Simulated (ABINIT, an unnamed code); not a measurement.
# MgO (P6_3mc): one start, several treatments of the self-energy, part 2 of 2

Wanted: the gap of MgO (P6_3mc) under several approximations, with cost.

ABINIT 10.8.3; PBEsol and many-body steps on it, plane waves. Known limits of the many-body steps: not at the basis limit; coarse k mesh.

So far. Step 5 (G0W0, Hybertsen-Louie plasmon pole): Against G0W0 in ABINIT (3×3×2 mesh, 73 bands, screening to 141.5 eV, Godby-Needs plasmon pole), the gap moves by +0.385 eV. Step 6 (G0W0, von der Linden-Horsch plasmon pole): Against G0W0 in ABINIT (3×3×2 mesh, 73 bands, screening to 141.5 eV, Godby-Needs plasmon pole), the gap moves by +0.060 eV.

### Step 7. One-shot COHSEX

This step: one-shot COHSEX on PBEsol, plane waves, norm-conserving pseudopotentials.

run.abi reads:

```
acell 3*1.0 Angstrom
rprim 
  3.307786986490 0.000000000027 0.000000000000
  -1.653893493269 2.864627560595 0.000000000000
  0.000000000000 0.000000000000 4.982881670000
ntypat 2
znucl 12 8
natom 4
typat 1 1 2 2
xred 
  0.333333333333 0.666666666667 0.002159740000
  0.666666666667 0.333333333333 0.502159740000
  0.333333333333 0.666666666667 0.402440260000
  0.666666666667 0.333333333333 0.902440260000
pp_dirpath "pseudos"
pseudos "Mg.upf, O.upf"
ecut 38
ngkpt 3 3 2
nshiftk 1
shiftk 0 0 0
kptopt 1
chksymbreak 0
istwfk *1
occopt 1
irdwfk 1
optdriver 4
nband 73
gwcalctyp 7
ecutsigx 38
symsigma 1
nkptgw 1
kptgw 
  0.0000000000 0.0000000000 0.0000000000
bdgw 
  14 18
ecuteps 5.2
irdscr 1
indata_prefix "in"
outdata_prefix "out"
tmpdata_prefix "tmp"
```

Command:

```sh
OMP_NUM_THREADS=1 mpirun -n 4 abinit run.abi > log
```

Output:

```text
.Version 10.8.3 of ABINIT. v10.8.2 released Aug 2026.

 Symmetries : space group P6_3 m c (#186); Bravais hP (primitive hexag.)
[... echo of the input left out ...]
== DATASET  1 ==================================================================
-   mpi_nproc: 4, omp_nthreads: 1 (-1 if OMP is not activated)

--- !DatasetInfo
iteration_state: {dtset: 1, }
dimensions: {natom: 4, nkpt: 6, mband: 73, nsppol: 1, nspinor: 1, nspden: 1, mpw: 3588, }
cutoff_energies: {ecut:  38.0, pawecutdg:  -1.0, }
[...]
16   2.259 -19.448 -24.889   2.050   1.000   0.000 -22.839  -3.391  -1.132
       17   5.624 -10.879  -6.575  -4.060   1.000   0.000 -10.635   0.243   5.867
       18  10.677 -10.754  -5.463  -4.664   1.000   0.000 -10.126   0.627  11.305

== END DATASET(S) ==============================================================
================================================================================

 -outvars: echo values of variables after computation  --------
           etotal      0.0000000000E+00
            nband          73
             nkpt           6
          spgroup         186
 [... the other variables as echoed above ...]

 Calculation completed.
```

Numbers from this step:

```
quasiparticle gap on the points computed              : 6.999 eV
starting gap on the mesh                              : 3.365 eV
k of the valence top                                  : 0, 0, 0
k of the conduction bottom                            : 0, 0, 0
least direct quasiparticle gap on the computed points : 6.999 eV
```

Against G0W0 in ABINIT (3×3×2 mesh, 73 bands, screening to 141.5 eV, Godby-Needs plasmon pole), the gap moves by +1.686 eV.

### Step 8. One-shot Hartree-Fock

This step: one-shot Hartree-Fock on PBEsol, plane waves, norm-conserving pseudopotentials.

Edit run.abi of step 7 so:

```diff
@@ -26,4 +26,4 @@
 optdriver 4
-nband 73
-gwcalctyp 7
+nband 20
+gwcalctyp 5
 ecutsigx 38
@@ -35,4 +35,4 @@
   14 18
-ecuteps 5.2
-irdscr 1
+ixc_sigma 40
+fftgw 31
 indata_prefix "in"
```

Output:

```text
.Version 10.8.3 of ABINIT. v10.8.2 released Aug 2026.

 Symmetries : space group P6_3 m c (#186); Bravais hP (primitive hexag.)
[... echo of the input left out ...]
== DATASET  1 ==================================================================
-   mpi_nproc: 4, omp_nthreads: 1 (-1 if OMP is not activated)

--- !DatasetInfo
iteration_state: {dtset: 1, }
dimensions: {natom: 4, nkpt: 6, mband: 20, nsppol: 1, nspinor: 1, nspden: 1, mpw: 3588, }
cutoff_energies: {ecut:  38.0, pawecutdg:  -1.0, }
[...]
16   2.259 -19.448 -24.889   0.000   1.000   0.000 -24.889  -5.441  -3.182
       17   5.624 -10.879  -6.575   0.000   1.000   0.000  -6.575   4.304   9.927
       18  10.677 -10.754  -5.463   0.000   1.000   0.000  -5.463   5.291  15.968

== END DATASET(S) ==============================================================
================================================================================

 -outvars: echo values of variables after computation  --------
           etotal      0.0000000000E+00
            nband          20
             nkpt           6
          spgroup         186
 [... the other variables as echoed above ...]

 Calculation completed.
```

Numbers from this step:

```
quasiparticle gap on the points computed              : 13.11 eV
starting gap on the mesh                              : 3.365 eV
k of the valence top                                  : 0, 0, 0
k of the conduction bottom                            : 0, 0, 0
least direct quasiparticle gap on the computed points : 13.11 eV
```

Against G0W0 in ABINIT (3×3×2 mesh, 73 bands, screening to 141.5 eV, Godby-Needs plasmon pole), the gap moves by +7.796 eV.

### Step 9. Screening, 3×3×2 mesh, 73 bands, screening to 141.5 eV

This step: RPA screening on PBEsol, plane waves, norm-conserving pseudopotentials.

Edit run.abi of step 8 so:

```diff
@@ -25,14 +25,14 @@
 irdwfk 1
-optdriver 4
-nband 20
-gwcalctyp 5
-ecutsigx 38
-symsigma 1
-nkptgw 1
-kptgw 
-  0.0000000000 0.0000000000 0.0000000000
-bdgw 
-  14 18
-ixc_sigma 40
-fftgw 31
+optdriver 3
+nband 73
+ecuteps 5.2
+inclvkb 2
+awtr 1
+symchi 1
+gwcalctyp 2
+nfreqre 16
+freqremax 40 eV
+nfreqim 8
+spmeth 1
+nomegasf 120
 indata_prefix "in"
```

Output:

```text
.Version 10.8.3 of ABINIT. v10.8.2 released Aug 2026.

 Symmetries : space group P6_3 m c (#186); Bravais hP (primitive hexag.)
[... echo of the input left out ...]
== DATASET  1 ==================================================================
-   mpi_nproc: 4, omp_nthreads: 1 (-1 if OMP is not activated)

--- !DatasetInfo
iteration_state: {dtset: 1, }
dimensions: {natom: 4, nkpt: 6, mband: 73, nsppol: 1, nspinor: 1, nspden: 1, mpw: 3588, }
cutoff_energies: {ecut:  38.0, pawecutdg:  -1.0, }
electrons: {nelect:   3.20000000E+01, charge:   0.00000000E+00, occopt:   1.00000000E+00, tsmear:   1.00000000E-02, }

 SCREENING: Calculation of the susceptibility and dielectric matrices

 Based on a program developped by R.W. Godby, V. Olevano, G. Onida, and L. Reining.
 Incorporated in ABINIT by V. Olevano, G.-M. Rignanese, and M. Torrent.
.Using double precision arithmetic ; gwpc =  8

[... cell and pseudopotentials left out ...]
--------------------------------------------------------------------------------

 ==== K-mesh for the wavefunctions ====
 Number of points in the irreducible wedge :     6
[... list of points left out ...]
 Together with 12 symmetry operations and time-reversal symmetry
 yields    18 points in the full Brillouin Zone.

 ==== Q-mesh for the screening function ====
 Number of points in the irreducible wedge :     6
[... list of points left out ...]
 Together with 12 symmetry operations and time-reversal symmetry
 yields    18 points in the full Brillouin Zone.

 setmesh: FFT mesh size selected  =    24x   24x   36
          total number of points  =        20736

 vcoul_init : cutoff-mode = AUXILIARY_FUNCTION
 q-points for optical limit:   1
     1)      0.000010    0.000020    0.000030

- screening: taking advantage of time-reversal symmetry
- Maximum band index for partially occupied states nbvw = 16
- Remaining bands to be divided among processors   nbcw = 57
- Number of bands treated by each node ~14

 Number of electrons calculated from density =   32.0000; Expected =   32.0000
 average of density, n =  0.100431
 r_s =    1.3346
 omega_plasma =   30.5696 [eV]

 calculating chi0 at frequencies [eV] :
  1    0.000000E+00    0.000000E+00
  2    2.666667E+00    0.000000E+00
  3    5.333333E+00    0.000000E+00
[...]
23    0.000000E+00    7.785534E+01
 24    0.000000E+00    1.096212E+02

--------------------------------------------------------------------------------
  q-point number  1        q = ( 0.000000, 0.000000, 0.000000) [r.l.u.]
--------------------------------------------------------------------------------
[... chi0 elements left out ...]
  [... further frequencies ...]

 No. of calculated frequencies >  15, stop printing
 For q-point:  0.000010 0.000020 0.000030
  dielectric constant =   3.1772
  dielectric constant without local fields =   3.4200

  Average fulfillment of the sum rule on Im[epsilon] for q-point    1 :     42.35  [%]
[... wings left out ...]
  q-point number  2        q = ( 0.333333, 0.000000, 0.000000) [r.l.u.]
--------------------------------------------------------------------------------
[... chi0 elements left out ...]
  [... further frequencies ...]

 No. of calculated frequencies >  15, stop printing
  Average fulfillment of the sum rule on Im[epsilon] for q-point    2 :     48.33  [%]

 [... 4 further q-points ...]
```

This step gave:

```yaml
eps_infinity_with_local_fields_on_this_mesh_along_the_program_s_q_direction: 3.177
the_same_without_local_fields: 3.42
plasma_frequency: 30.57 eV
plane_waves_in_the_screening_matrix: 183
```

### Step 10. G0W0, contour deformation

This step: G0W0 on PBEsol, plane waves, norm-conserving pseudopotentials.

Edit run.abi of step 9 so:

```diff
@@ -25,14 +25,14 @@
 irdwfk 1
-optdriver 3
+optdriver 4
 nband 73
+gwcalctyp 2
+ecutsigx 38
+symsigma 1
+nkptgw 1
+kptgw 
+  0.0000000000 0.0000000000 0.0000000000
+bdgw 
+  14 18
 ecuteps 5.2
-inclvkb 2
-awtr 1
-symchi 1
-gwcalctyp 2
-nfreqre 16
-freqremax 40 eV
-nfreqim 8
-spmeth 1
-nomegasf 120
+irdscr 1
 indata_prefix "in"
```

Output:

```text
.Version 10.8.3 of ABINIT. v10.8.2 released Aug 2026.

 Symmetries : space group P6_3 m c (#186); Bravais hP (primitive hexag.)
[... echo of the input left out ...]
== DATASET  1 ==================================================================
-   mpi_nproc: 4, omp_nthreads: 1 (-1 if OMP is not activated)

--- !DatasetInfo
iteration_state: {dtset: 1, }
dimensions: {natom: 4, nkpt: 6, mband: 73, nsppol: 1, nspinor: 1, nspden: 1, mpw: 3588, }
cutoff_energies: {ecut:  38.0, pawecutdg:  -1.0, }
[...]
15   1.814 -19.089 -24.713   4.384   0.744  -0.345 -20.012  -0.922   0.892
[...]
18  10.677 -10.754  -5.463  -3.567   0.802  -0.247  -9.371   1.383  12.060
       18   0.000   0.000   0.000  -0.003   0.000   0.000  -0.002  -0.002  -0.002

== END DATASET(S) ==============================================================
================================================================================

 -outvars: echo values of variables after computation  --------
           etotal      0.0000000000E+00
            nband          73
             nkpt           6
          spgroup         186
 [... the other variables as echoed above ...]

 Calculation completed.
```

This step gave:

```yaml
g0w0_gap_on_the_points_computed: 5.258 eV
starting_gap_on_the_mesh: 3.365 eV
k_of_the_valence_top: 0, 0, 0
k_of_the_conduction_bottom: 0, 0, 0
least_direct_g0w0_gap_on_the_computed_points: 5.258 eV
```

Against G0W0 in ABINIT (3×3×2 mesh, 73 bands, screening to 141.5 eV, Godby-Needs plasmon pole), the gap moves by −0.055 eV.

### Step 11. Side by side

```tsv
run	mesh	bands	screening cutoff (eV)	DFT gap (eV)	gap on the mesh (eV)	direct (eV)	ε∞ used
G0W0, Godby-Needs plasmon pole	3×3×2	73	141.5	3.365	5.313	5.313	3.15
G0W0, Hybertsen-Louie plasmon pole	3×3×2	73	141.5	3.365	5.698	5.698	3.15
G0W0, von der Linden-Horsch plasmon pole	3×3×2	73	141.5	3.365	5.373	5.373	3.15
one-shot COHSEX	3×3×2	73	141.5	3.365	6.999	6.999	3.15
one-shot Hartree-Fock	3×3×2	-	-	3.365	13.109	13.109	-
G0W0, contour deformation	3×3×2	73	141.5	3.365	5.258	5.258	3.18
```

### Step 12. Summary of results

| Item | Value |
| --- | --- |
| G0W0, Godby-Needs plasmon pole | 5.313 eV |
| G0W0, Hybertsen-Louie plasmon pole | 5.698 eV |
| G0W0, von der Linden-Horsch plasmon pole | 5.373 eV |
| one-shot COHSEX | 6.999 eV |
| one-shot Hartree-Fock | 13.109 eV |
| G0W0, contour deformation | 5.258 eV |
| known limits | not at the basis limit; coarse k mesh |

G0W0, Hybertsen-Louie plasmon pole: +0.385 eV against G0W0, Godby-Needs plasmon pole. G0W0, von der Linden-Horsch plasmon pole: +0.060 eV against G0W0, Godby-Needs plasmon pole. One-shot COHSEX: +1.686 eV against G0W0, Godby-Needs plasmon pole. One-shot Hartree-Fock: +7.796 eV against G0W0, Godby-Needs plasmon pole. G0W0, contour deformation: −0.055 eV against G0W0, Godby-Needs plasmon pole. Bare exchange alone opens the gap to 13.11 eV; against G0W0, correlation takes back 7.80 eV. Static COHSEX lies above G0W0: it lacks the factor Z and overstates the Coulomb hole of the filled states. Bands and cutoff are finite, so the gap is not at the basis limit. The miss can reach some tenths of an eV and take either sign; the mesh is an error of its own. In the G0W0 runs levels were corrected at 1 k point alone, so a gap called «on the mesh» is the least over those, and an edge elsewhere would be missed. The 3×3×2 mesh is coarse for this cell, which bears on the long-range parts of exchange and screening.

[Paths, hosts, dates, memory and timing lines, banners, echoed tables and standing remarks are left out of the program output.]

[Logs are printed without paths, hosts, clocks, repeated set-up lines and the standing remarks that a program may print on its own settings, such as how far it seeks lower states.]

[Runs of the session that timed out or met a known fault of the program may be left out.]

[Hosts, paths, dates, database ids (printed as entryN), source tags and the programs' standing remarks are cut or masked in the printed files.]

[G0W0 gaps are taken among the corrected bands and points alone; a level outside them can change the order at an edge.]

[Where the unnamed code stands beside ABINIT at settings called matched, ABINIT's density can come from a denser mesh and the files from another edition; pairs whose starting gaps differed by over 0.03 eV were left out, so agreement reads better than it is.]
